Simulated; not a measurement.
## Cu3Sb: unfolded bands

Aim: the bands of Cu3Sb unfolded onto the small cell's zone, to see what the superstructure does to them. Spin–orbit coupling is left out of the bands unless a step names it.

Main program and level: unnamed code; DFT, r2SCAN, plane-wave PAW, default files, scalar-relativistic.

## 1. Set-up

It takes space group Fm-3m (No. 225, cubic). The conventional cell has a = 6.226 Å, b = 6.226 Å, c = 6.226 Å, α = 90.00°, β = 90.00°, γ = 90.00°. Nearest to Sb lie 8 Cu at 2.70 Å. Nearest to Cu lie 4 Sb at 2.70 Å and 4 Cu at 2.70 Å. Nearest to Cu lie 8 Cu at 2.70 Å. Farther neighbours are not listed.

## 2. Effective bands

The supercell folds the bands of 4 small cells together. Projecting each state on the small cell's wave vectors undoes that and gives the initial-state part of what angle-resolved photoemission maps, without matrix elements.

input.yaml reads:

```yaml
crystal:
  lattice:
    - [0.0, 3.112952, 3.112952]
    - [3.112952, 0.0, 3.112952]
    - [3.112952, 3.112952, 0.0]
  atoms:
    - { symbol: Sb, position: [0.0, 0.0, 0.0] }
    - { symbol: Cu, position: [0.75, 0.75, 0.75] }
    - { symbol: Cu, position: [0.25, 0.25, 0.25] }
    - { symbol: Cu, position: [0.5, 0.5, 0.5] }
kpoints:
  mp_grid: { grid: [10, 10, 10] }
  band_path:
    path:
      - [[0.0, 0.0, 0.0], [0.5, 0.0, 0.5], [0.625, 0.25, 0.625]]
      - [[0.375, 0.375, 0.75], [0.0, 0.0, 0.0], [0.5, 0.5, 0.5], [0.5, 0.25, 0.75], [0.5, 0.0, 0.5]]
    npoints: 8
scf:
  occupations: { method: fermi_dirac, width: 0.05 }
  n_extra_bands: 10
hamiltonian:
  xc: r2scan
  pseudopotentials: { kind: paw }
output:
  forces: true
  stress: true
  dos:
    projected: true
    de: 0.05
    e_range: [-30, 12]
    nscf_kmesh: { grid: [14, 14, 14] }
  fatbands: true
  eigenstates:
    kpoints:
      - [0.0, 0.0, 0.0]
      - [0.08333333, 0.0, 0.08333333]
      - [0.16666667, 0.0, 0.16666667]
      - [0.25, 0.0, 0.25]
      - [0.33333333, 0.0, 0.33333333]
      - [0.41666667, 0.0, 0.41666667]
      # [... 42 more points ...]
      - [-0.33333333, -0.33333333, 0.0]
      - [-0.41666667, -0.41666667, 0.0]
    e_range: [-9.0, 4.0]
    unfold: { supercell_matrix: [[2, 1, 1], [1, 2, 1], [1, 1, 2]] }
```

On the command line:

```
> dft run input.yaml --threads 4 --pin off --max-ram 8192MiB --backend cpu --events-out ev --progress --plain --runs-dir out
```

Numbers of over 12 decimals in the logs are rounded to 6 here.

Log:

```text
scf.n_extra_bands = 10 over 36 filled bands (N_el = 72.0): the run solves 46 bands
Engine: dft, x86_64-unknown-linux-gnu
Pseudopotentials: kind: paw
Pseudopotential: Sb, paw, valence charge 15, recommended cutoff 500 eV (meta_gga), Sb.paw
Pseudopotential: Cu, paw, valence charge 19, recommended cutoff 500 eV (meta_gga), Cu.paw
Functional definition: r2SCAN
  parameter k0 = 0.174
  parameter k1 = 0.065
  parameter a1 = 4.9479
  exchange = r2scan_x(k0 = k0, k1 = k1, a1 = a1)
  correlation = r2scan_c
Crystal: 4 atoms, lattice volume = 60.332 Å³
Basis set: ecut = 500 eV, 1471 PW (Γ), exchange–correlation on 144×144×144 points (64 copies of the dense FFT grid, shifted against one another)
Bands: 46, of which v1, the nominal top of the filled ones, is band 36 counted from 1 (35 counted from 0)
Symmetry: 48 space group operations
Space group: Fm-3m (ITA 225), of the structure as read, at distance tolerance 3.9e-5 Å
k-points: 47 of 1000
Non-local potential: Sb, projectors of the file, l = 0: 2, l = 1: 2, l = 2: 2, l = 3: 2
Non-local potential: Cu, projectors of the file, l = 0: 3, l = 1: 2, l = 2: 3, l = 3: 1
PAW form: soft (Blöchl's): semilocal exchange-correlation on the pseudo side does not see the compensation charge
PAW frozen core: Sb, regenerated for the run's functional (the file was generated under x = pbe(κ = 0.804, μ = 0.219515), c = pbe(β = 0.066725))
PAW frozen core: Cu, regenerated for the run's functional (the file was generated under x = pbe(κ = 0.804, μ = 0.219515), c = pbe(β = 0.066725))
PAW one-centre angular grid: Sb, 590 points (default); XC on 160 Gauss nodes
PAW one-centre angular grid: Cu, 590 points (default); XC on 160 Gauss nodes
Initial density: superposition of atomic densities (neutral atoms: chi_scale 0, normalization atom), corrected by the library's trained network
Initial wavefunctions: pseudopotential atomic-orbital guess
Functional: x = r2scan, c = r2scan; τ floored in thin density (d = 2e-4 eV/Å³)
SCF iter   1: F=—  HF=-26392.070314 eV  |F-HF|=—  |Δ(HF+E_count)|=         —  Δρ=3.91e-2  dr2=5.28e-1  dr2_τ=2.40e-3  ethr=1.77e-3  ⟨swp⟩=5.9  Hψ=8235  notcnv=0  defer=17
preconditioner: auto → Kerker (q_TF=auto, 2.810 Å⁻¹)  [metal: Δε(μ)=0.026 eV  Ē_g=16.474 eV  σ=0.050 eV  W_gap=0.13  n_scr=14 (ndim 8)  ℏωp=33.1 eV  f_vac=0.000  D(μ)=1.36/eV (n_scr^D=8)]
SCF iter   2: F=—  HF=-26392.029674 eV  |F-HF|=—  |Δ(HF+E_count)|=   4.06e-2  Δρ=1.45e-2  dr2=5.23e-2  dr2_τ=4.77e-3  ethr=7.34e-4  ⟨swp⟩=2.0  Hψ=3650  notcnv=0  defer=146
SCF iter   3: F=—  HF=-26391.991505 eV  |F-HF|=—  |Δ(HF+E_count)|=   3.82e-2  Δρ=8.92e-3  dr2=3.29e-2  dr2_τ=2.20e-4  ethr=7.27e-5  ⟨swp⟩=2.0  Hψ=3985  notcnv=0  defer=146
SCF iter   4: F=—  HF=-26391.984367 eV  |F-HF|=—  |Δ(HF+E_count)|=   7.14e-3  Δρ=1.75e-3  dr2=1.16e-3  dr2_τ=4.02e-5  ethr=4.58e-5  ⟨swp⟩=2.0  Hψ=2860  notcnv=0  defer=146
SCF iter   5: F=—  HF=-26391.985158 eV  |F-HF|=—  |Δ(HF+E_count)|=   7.91e-4  Δρ=2.00e-3  dr2=1.42e-3  dr2_τ=1.26e-5  ethr=1.61e-6  ⟨swp⟩=2.0  Hψ=3742  notcnv=0  defer=146
SCF iter   6: F=—  HF=-26391.985209 eV  |F-HF|=—  |Δ(HF+E_count)|=   5.17e-5  Δρ=3.73e-4  dr2=7.60e-5  dr2_τ=1.75e-6  ethr=1.61e-6  ⟨swp⟩=2.0  Hψ=2793  notcnv=0  defer=146
SCF iter   7: F=—  HF=-26391.985242 eV  |F-HF|=—  |Δ(HF+E_count)|=   3.21e-5  Δρ=1.36e-4  dr2=1.44e-5  dr2_τ=1.48e-7  ethr=1.06e-7  ⟨swp⟩=2.0  Hψ=2912  notcnv=0  defer=146
SCF iter   8: F=—  HF=-26391.985243 eV  |F-HF|=—  |Δ(HF+E_count)|=   1.70e-6  Δρ=3.55e-5  dr2=5.91e-7  dr2_τ=1.43e-8  ethr=2.00e-8  ⟨swp⟩=2.0  Hψ=3148  notcnv=0  defer=146
SCF iter   9: F=—  HF=-26391.985243 eV  |F-HF|=—  |Δ(HF+E_count)|=   8.12e-8  Δρ=1.35e-5  dr2=1.03e-7  dr2_τ=6.73e-10  ethr=1.39e-10  ⟨swp⟩=8.9  Hψ=10098  notcnv=0
SCF iter  10: F=-26391.985243 eV  HF=-26391.985243 eV  |F-HF|=2.07e-8  |Δ(HF+E_count)|=   6.26e-9  Δρ=6.35e-6  dr2=2.02e-8  dr2_τ=8.25e-11  ethr=1.39e-10  ⟨swp⟩=4.0  Hψ=6442  notcnv=0
SCF 1 converged in 10 iterations: F = -26391.985243 eV  dr2 = 2.02e-8
  greatest PAW one-centre occupation: 1.000 electrons in one spin orbital (limit 2), on the Cu atom at site 3 (counted from 0), in its partial waves of l = 0
NSCF: frozen V_eff on 50 k-points
NSCF: frozen V_eff on 104 k-points
[...]
SCF converged after 10 iterations
Free energy (F): -26391.985243 eV
Harris-Foulkes:  -26391.985243 eV  (|F-HF|=2.07e-8)
Internal energy: -26391.974229 eV  (E = F + TS)
E sigma→0 (E₀):  -26391.979736 eV
Entropy (-TS):   -0.011014 eV (-2.754 meV/atom)
Fermi energy:    15.794767 eV
--- Per-component energies (eV) ---
  E_band       = -1341.255365
  E_kinetic    = 1106.726765
  E_local      = -14592.817821  (includes V_loc(G=0)·N_el)
  E_nonlocal   = 1571.768508
  E_hartree    = 6515.300469
  E_xc         = -375.663185
  E_vxc        = -471.822400  (∫ρ·V_xc dr)
  E_paw        = -9657.245686  (= ΣΔE_a)
  E_vpaw       = -2018.849908  (= ΣTr[D̂ρ^β])
  E_aug_tail   = 0.000457  (compensation charges beyond the density's cutoff)
  E_vtau       = 33.135748  (kinetic-family band-sum trace: ∫τ·v_τ [+ j·A + Jᵃ·Aᵃ] dr)
  E_ewald      = -10959.646449
  E_core_change = -0.397287  (= ΣΔE_core)
  E_smearing   = -0.011014  (= −TS)
  E_closure    = 0.000000  (closes the sum)
  Σ components = -26391.985243   (vs F -26391.985243, Δ=0.00e0)
--- Forces (eV/Å), atoms counted from 1 ---
  atom   1  Sb    -0.00000000     0.00000000    -0.00000000
  atom   2  Cu     0.00000000    -0.00000000     0.00000000
  atom   3  Cu     0.00000000     0.00000000    -0.00000000
  atom   4  Cu     0.00000000    -0.00000000    -0.00000000
  max |Σ_I F_I| component: 2.31e-18 eV/Å
--- Stress (GPa, compression-positive) ---
       -2.849331      -0.000000      -0.000000
        0.000000      -2.849331       0.000000
        0.000000      -0.000000      -2.849331
  P = ⅓ Tr σ = -2.8493 GPa (-28.493 kbar)
--- Band table (eV; the first three rows and the last of 47) ---
  k-point 0: bands = [... 32 lower, 12.9206, 15.1435, 16.3093, 16.3093, 16.3093, 18.4896, 18.4896, 18.4896, ... 6 higher]
  k-point 1: bands = [... 32 lower, 12.9121, 14.7438, 16.1802, 16.1802, 16.3648, 18.2556, 18.6336, 18.6336, ... 6 higher]
  k-point 2: bands = [... 32 lower, 12.9005, 14.1415, 15.9498, 15.9498, 16.1037, 18.5588, 18.5588, 18.7113, ... 6 higher]
  k-point 46: bands = [... 32 lower, 12.8832, 12.8953, 12.9412, 13.0894, 17.4477, 18.4651, 19.6056, 20.4996, ... 6 higher]
```

It took 5.2 s on 4 threads of AMD EPYC 9R45, shared host; peak memory 0.71 GiB; 19 s of CPU time.

Reading the cycles: dr2 is the Hartree energy of the density residual (eV), the measure of convergence; HF is the Harris–Foulkes estimate of the energy, which meets the free energy F at convergence.

This step gave:

* free energy: -26391.9852 eV
* energy at zero smearing: -26391.9797 eV
* smearing term TS: 0.01101 eV
* Fermi energy: 15.79 eV
* symmetry operations: 48
* pressure: -2.849 GPa
* zero of energy: Fermi level
* share of occupied states in no projected shell: 0.0128 of the occupied states in the window
* DOS at the Fermi level: 0.9245 states/eV/cell

A(k,E), total over k along the path and E. Zero: Fermi level.

Ten even steps from '_' (0.00 eV⁻¹) to '@' (3.25 eV⁻¹), each cell a mean:
```
__________..____..____..______________________________....__
____________::::::____________________..++--______::==__..::
____________......--..________________....**##==--......____
________________..__::..____________________::::______......
________________::______________________..__________..::____
__________..__________________________________________....__
__________________::__________________::________________..__
________..______....________________....________________::__
::....----______::====--::..::::..::--............__......==
********----@@++::--####++++****++++****%%**======%%%%****##
::++@@**==##::**++--::--==++--::++++----..----==**==..::::::
@@##----==..__..--++++++%%##%%@@####++--::==++++::__::----==
..::::::==**++**==..::--..::::..::::::::__..----++**....::::
____..::::..--..__==**::________________....______::::::++**
______________..::......____________..--##**++==--..++==__..
______________________::______________..______________..____
______________________________________..____________________
________________________..__________________________________
________..______________..__________________________________
______::____________________________..______________________
____________________________________..______________________
____________________________________________________________
```
Columns: k along the path (Å⁻¹) from 0 to 9.38 (not evenly spaced); rows upwards: E (eV) from -8.70 to 1.20.

Electronic bands along the path, in eV, zero at the Fermi level; # counts the bands kept:

| point | #16 | #17 | #18 | #19 | #20 | #21 | #22 | #23 |
| --- | --- | --- | --- | --- | --- | --- | --- | --- |
| Γ | -2.87 | -0.65 | 0.52 | 0.52 | 0.52 | 2.70 | 2.70 | 2.70 |
| halfway | -2.88 | -1.96 | -1.35 | -1.35 | 0.37 | 1.06 | 4.59 | 4.59 |
| X | -2.92 | -2.91 | -2.76 | -2.76 | -0.53 | 0.64 | 8.06 | 8.06 |
| halfway | -2.92 | -2.90 | -2.76 | -2.76 | -0.22 | 1.18 | 7.21 | 7.23 |
| U | -2.87 | -2.77 | -2.71 | -2.38 | 0.02 | 2.91 | 5.84 | 5.90 |
| jump to K | -2.87 | -2.77 | -2.71 | -2.38 | 0.02 | 2.91 | 5.84 | 5.90 |
| halfway | -2.85 | -1.95 | -1.67 | -0.09 | 0.92 | 2.56 | 3.03 | 3.44 |
| Γ | -2.87 | -0.65 | 0.52 | 0.52 | 0.52 | 2.70 | 2.70 | 2.70 |
| halfway | -2.89 | -1.93 | 0.06 | 0.06 | 0.16 | 2.55 | 2.55 | 3.15 |
| L | -2.87 | -2.75 | -0.11 | -0.09 | -0.09 | 1.69 | 1.69 | 3.12 |
| halfway | -2.89 | -2.76 | -2.07 | -1.82 | 1.34 | 1.80 | 4.47 | 5.34 |
| W | -2.92 | -2.87 | -2.87 | -2.70 | 2.65 | 2.71 | 3.64 | 3.64 |
| halfway | -2.92 | -2.89 | -2.81 | -2.73 | 0.40 | 1.50 | 5.65 | 6.42 |
| X | -2.92 | -2.91 | -2.76 | -2.76 | -0.53 | 0.64 | 8.06 | 8.06 |

Of the projections kept (Sb s, Sb p, Cu s, Cu d, not projected), the largest for each band there; the rest of the weight can lie on other orbitals:

| point | #16 | #17 | #18 | #19 | #20 | #21 | #22 | #23 |
| --- | --- | --- | --- | --- | --- | --- | --- | --- |
| Γ | Cu d 1.00 | Sb s 0.58 | Sb p 0.76 | Sb p 0.76 | Sb p 0.76 | not projected 0.96 | not projected 0.96 | not projected 0.96 |
| X | Cu d 0.88 | Cu d 0.97 | Cu d 1.00 | Cu d 1.00 | Cu s 0.51 | Cu s 0.79 | not projected 0.92 | not projected 0.92 |
| U | Cu d 0.95 | Cu d 1.00 | Cu d 0.94 | Cu d 0.55 | Cu s 0.62 | Cu s 0.47 | not projected 0.75 | not projected 0.90 |
| K | Cu d 0.95 | Cu d 1.00 | Cu d 0.94 | Cu d 0.55 | Cu s 0.62 | Cu s 0.47 | not projected 0.75 | not projected 0.90 |
| Γ | Cu d 1.00 | Sb s 0.58 | Sb p 0.76 | Sb p 0.76 | Sb p 0.76 | not projected 0.96 | not projected 0.96 | not projected 0.96 |
| L | Cu d 0.99 | Cu d 0.95 | Cu s 0.59 | Sb p 0.64 | Sb p 0.64 | not projected 0.97 | not projected 0.97 | Cu s 0.87 |

Peaks of A(k,E) at the labelled points: for each region the eleven nearest the zero at most, each over 6 % of that point's highest, and the highest may be left out; weight and spread sum the levels within three half widths or 0.3 eV, so near peaks share levels. Peaks of the spectral function:

| point | weight on | E (eV) | A (1/eV) | weight near the peak | rms spread of levels (eV) |
| --- | --- | --- | --- | --- | --- |
| Γ | total | -4.66 | 1.217 | 0.287 | 0 |
| Γ | total | -3.86 | 7.884 | 1.972 | 0 |
| Γ | total | -3.16 | 1.335 | 1.432 | 0.107 |
| Γ | total | -2.88 | 4.902 | 1.432 | 0.107 |
| H | total | -4.66 | 5.931 | 1.503 | 0 |
| H | total | -3.16 | 8.414 | 2.157 | 0.031 |
| H | total | 0.52 | 3.073 | 0.774 | 0 |
| N | total | -5.18 | 1.733 | 0.794 | 0.13 |
| N | total | -4.92 | 2.121 | 1.454 | 0.203 |
| N | total | -4.68 | 2.885 | 1.08 | 0.115 |
| N | total | -4.08 | 3.447 | 0.836 | 0.001 |
| N | total | -3.52 | 1.54 | 0.545 | 0.133 |
| N | total | -3.14 | 3.363 | 1.375 | 0.11 |
| N | total | -2.9 | 2.244 | 1.788 | 0.164 |
| N | total | -2.76 | 3.072 | 0.914 | 0.065 |
| N | total | -0.54 | 1.749 | 0.437 | 0 |
| N | total | 0.64 | 1.789 | 0.449 | 0 |
| P | total | -5.26 | 5.826 | 1.458 | 0 |
| P | total | -4.66 | 0.554 | 0.105 | 0 |
| P | total | -3.86 | 2.123 | 0.509 | 0 |
| P | total | -3.14 | 5.265 | 1.706 | 0.113 |
| P | total | -2.88 | 1.993 | 1.706 | 0.113 |
| P | total | -0.66 | 1.596 | 0.397 | 0 |
| P | total | 0.52 | 4.331 | 1.088 | 0 |

The DOS has structure finer than the step of the table below, so its rows give means over 1 eV, whole bins alone (the curve runs from -14.6 to 8.28 eV). Peaks (eV: height): total -5.2: 11.8, -4.2: 16.9, -3.7: 21.2, -2.9: 33.2; Cu 3d -5.2: 7.40, -4.2: 16.4, -3.7: 20.3, -2.9: 32.5; Sb 5p -7.3: 1.39, -5.2: 3.81, -4.7: 0.663, -2.0: 0.502; Cu 4s -7.3: 0.958, 0.9: 0.914, 2.1: 0.988, 5.1: 0.507; Sb 5s -11.0: 1.80.

* holds the states left over by the projection beside any projected weight of its own. DOS against E, zero at the Fermi level; means over each step; values in states/eV/cell:

| E (eV) | total | Cu 3d | Sb 5p | Cu 4s | Sb 5s | Cu 4p* | Sb 4d |
| --- | --- | --- | --- | --- | --- | --- | --- |
| -14 | 0 | 0 | 0 | 0 | 0 | 0 | 0 |
| -13 | 0.176 | 0.00112 | 0.00233 | 0.0988 | 0.0734 | 1.5e-4 | 3.3e-6 |
| -12 | 0.816 | 0.0276 | 0.0163 | 0.294 | 0.474 | 0.00340 | 9.6e-5 |
| -11 | 1.01 | 0.0801 | 0.00856 | 0.134 | 0.774 | 0.0103 | 1.0e-4 |
| -10 | 0 | 0 | 0 | 0 | 0 | 0 | 0 |
| -9 | 0 | 0 | 0 | 0 | 0 | 0 | 0 |
| -8 | 0.423 | 0.0376 | 0.203 | 0.168 | 0.0112 | 0.00301 | 1.1e-4 |
| -7 | 1.49 | 0.285 | 0.674 | 0.430 | 0.0874 | 0.0132 | 5.0e-4 |
| -6 | 1.41 | 0.500 | 0.599 | 0.268 | 0.0267 | 0.0176 | 7.7e-4 |
| -5 | 4.17 | 2.83 | 1.02 | 0.273 | 0.00281 | 0.0529 | 0.00147 |
| -4 | 13.5 | 13.0 | 0.225 | 0.133 | 0.0374 | 0.142 | 0.00425 |
| -3 | 11.0 | 10.6 | 0.211 | 0.111 | 0.0356 | 0.0416 | 0.00101 |
| -2 | 2.43 | 1.59 | 0.483 | 0.160 | 0.104 | 0.0908 | 4.2e-4 |
| -1 | 1.12 | 0.419 | 0.435 | 0.112 | 0.0636 | 0.0921 | 1.9e-4 |
| 0 | 1.03 | 0.227 | 0.307 | 0.329 | 0.0681 | 0.0977 | 3.4e-4 |
| 1 | 1.52 | 0.140 | 0.224 | 0.716 | 0.132 | 0.306 | 8.2e-4 |
| 2 | 1.45 | 0.101 | 0.236 | 0.643 | 0.0197 | 0.450 | 5.7e-4 |
| 3 | 1.59 | 0.0670 | 0.284 | 0.490 | 0.0202 | 0.725 | 4.3e-4 |
| 4 | 1.52 | 0.0407 | 0.237 | 0.364 | 0.0140 | 0.865 | 2.7e-4 |
| 5 | 1.58 | 0.0266 | 0.207 | 0.314 | 0.0106 | 1.02 | 1.9e-4 |
| 6 | 1.50 | 0.0164 | 0.145 | 0.207 | 0.00770 | 1.12 | 1.1e-4 |
| 7 | 1.52 | 0.0116 | 0.131 | 0.161 | 0.00576 | 1.21 | 7.9e-5 |

Sums over each group's atoms; a table of it gives point samples, which can step over narrow peaks. DOS of the group against E, zero at the Fermi level; values in states/eV:

| E (eV) | Cu2: Cu 3d | Cu4: Cu 3d | Sb1: Sb 5p | Sb1: Sb 5s | Cu2: Cu 4s | Cu4: Cu 4s | Sb1: Sb 4d |
| --- | --- | --- | --- | --- | --- | --- | --- |
| -14 | 0 | 0 | 0 | 0 | 0 | 0 | 0 |
| -12 | 0.0169 | 0.00318 | 0.0167 | 0.400 | 0.223 | 0.0651 | 7.3e-5 |
| -10 | 0 | 0 | 0 | 0 | 0 | 0 | 0 |
| -8 | 0.00959 | 0.00898 | 0.154 | 0.00453 | 0.0751 | 0.0662 | 4.4e-5 |
| -6 | 0.330 | 0.115 | 0.562 | 0.0263 | 0.204 | 0.0469 | 7.5e-4 |
| -4 | 10.6 | 4.28 | 0.200 | 0.0155 | 0.0641 | 0.00724 | 0.00360 |
| -2 | 0.804 | 0.640 | 0.498 | 0.111 | 0.107 | 0.0538 | 4.1e-4 |
| 0 | 0.179 | 0.0430 | 0.304 | 0.0584 | 0.0714 | 0.209 | 2.7e-4 |
| 2 | 0.0817 | 0.0447 | 0.290 | 0.0213 | 0.479 | 0.329 | 6.6e-4 |
| 4 | 0.0292 | 0.0108 | 0.235 | 0.0140 | 0.237 | 0.116 | 2.6e-4 |
| 6 | 0.0118 | 0.00593 | 0.148 | 0.00775 | 0.176 | 0.0419 | 1.1e-4 |
| 8 | 0.00488 | 0.00237 | 0.112 | 0.00440 | 0.122 | 0.00840 | 4.8e-5 |

This run's widths, added to any smearing of the DOS itself: Gaussian 0.1 eV, Lorentzian 0.2 eV plus 0.05 an eV of depth. Intensity against binding energy, zero at the Fermi level; values in % of the maximum within 13 eV:

| binding energy (eV) | 21.2 eV | 60 eV | 1486.7 eV | 2984.3 eV | 9251.7 eV |
| --- | --- | --- | --- | --- | --- |
| -1 | 0.780 | 0.660 | 0.751 | 0.965 | 1.74 |
| 0 | 3.46 | 1.97 | 3.12 | 5.76 | 16.8 |
| 1 | 8.33 | 5.00 | 7.30 | 12.6 | 34.3 |
| 2 | 19.0 | 15.5 | 18.1 | 24.1 | 47.1 |
| 3 | 96.7 | 96.8 | 96.7 | 96.6 | 70.6 |
| 4 | 82.9 | 82.5 | 82.7 | 83.2 | 62.6 |
| 5 | 26.1 | 19.8 | 23.4 | 31.4 | 56.8 |
| 6 | 11.1 | 6.38 | 9.46 | 16.5 | 43.3 |
| 7 | 7.46 | 3.18 | 6.49 | 14.2 | 46.9 |
| 8 | 3.07 | 1.24 | 2.72 | 6.15 | 20.8 |
| 9 | 0.887 | 0.584 | 0.999 | 2.02 | 7.25 |
| 10 | 0.534 | 0.448 | 1.07 | 2.69 | 12.6 |
| 11 | 0.616 | 0.907 | 4.60 | 14.5 | 78.7 |
| 12 | - | 0.597 | 3.55 | 11.4 | 60.9 |
| 13 | - | 0.260 | 1.20 | 3.68 | 18.9 |
| 14 | - | 0.154 | 0.406 | 1.06 | 5.09 |

Maxima picked by a test of local sharpness, so broad peaks and shoulders can be missing; peaks within 0.45 eV of a curve's cut are left out. Valence peaks, by row:

| photon energy (eV) | binding energy (eV) | height (% of the maximum within 13 eV) | main shell | its share (%) |
| --- | --- | --- | --- | --- |
| 21.2 | 7.25 | 8.334 | Sb 5p | 66.19 |
| 21.2 | 5.2 | 29.95 | Cu 3d | 66.18 |
| 21.2 | 3.8 | 89.02 | Cu 3d | 97.29 |
| 21.2 | 2.95 | 100 | Cu 3d | 97.62 |
| 60 | 5.2 | 20.69 | Cu 3d | 97.99 |
| 60 | 3.8 | 88.81 | Cu 3d | 99.72 |
| 60 | 2.95 | 100 | Cu 3d | 99.84 |
| 1487 | 11.3 | 5.736 | Sb 5s | 78.13 |
| 1487 | 7.25 | 7.146 | Sb 5p | 39.63 |
| 1487 | 5.2 | 25.87 | Cu 3d | 76.99 |
| 1487 | 3.8 | 89.03 | Cu 3d | 97.73 |
| 1487 | 2.95 | 100 | Cu 3d | 98.08 |
| 2984 | 11.3 | 18.37 | Sb 5s | 86.76 |
| 2984 | 7.25 | 16.58 | Sb 5p | 52.93 |
| 2984 | 5.25 | 37.55 | Cu 3d | 49.88 |
| 2984 | 3.8 | 89.53 | Cu 3d | 93.13 |
| 2984 | 2.95 | 100 | Cu 3d | 93.99 |
| 9252 | 11.3 | 100 | Sb 5s | 92.3 |
| 9252 | 7.3 | 56.72 | Sb 5p | 53.69 |
| 9252 | 5.25 | 77.17 | Sb 5p | 72.81 |
| 9252 | 3.8 | 68.11 | Cu 3d | 64.96 |
| 9252 | 2.95 | 73.83 | Cu 3d | 67.55 |

(Part 1 of 2 ends here.)

[Logs are printed without paths, hosts, clocks, repeated set-up lines and the standing remarks that a program may print on its own settings, such as how far it seeks lower states.]

[Hosts, paths, dates, database ids (printed as entryN), source tags and the programs' standing remarks are cut or masked in the printed files.]

[Maps of the electrostatic potential energy from the program leave out the sawtooth potential of an applied field or a dipole correction, so their vacuum need not be flat; work functions include it.]
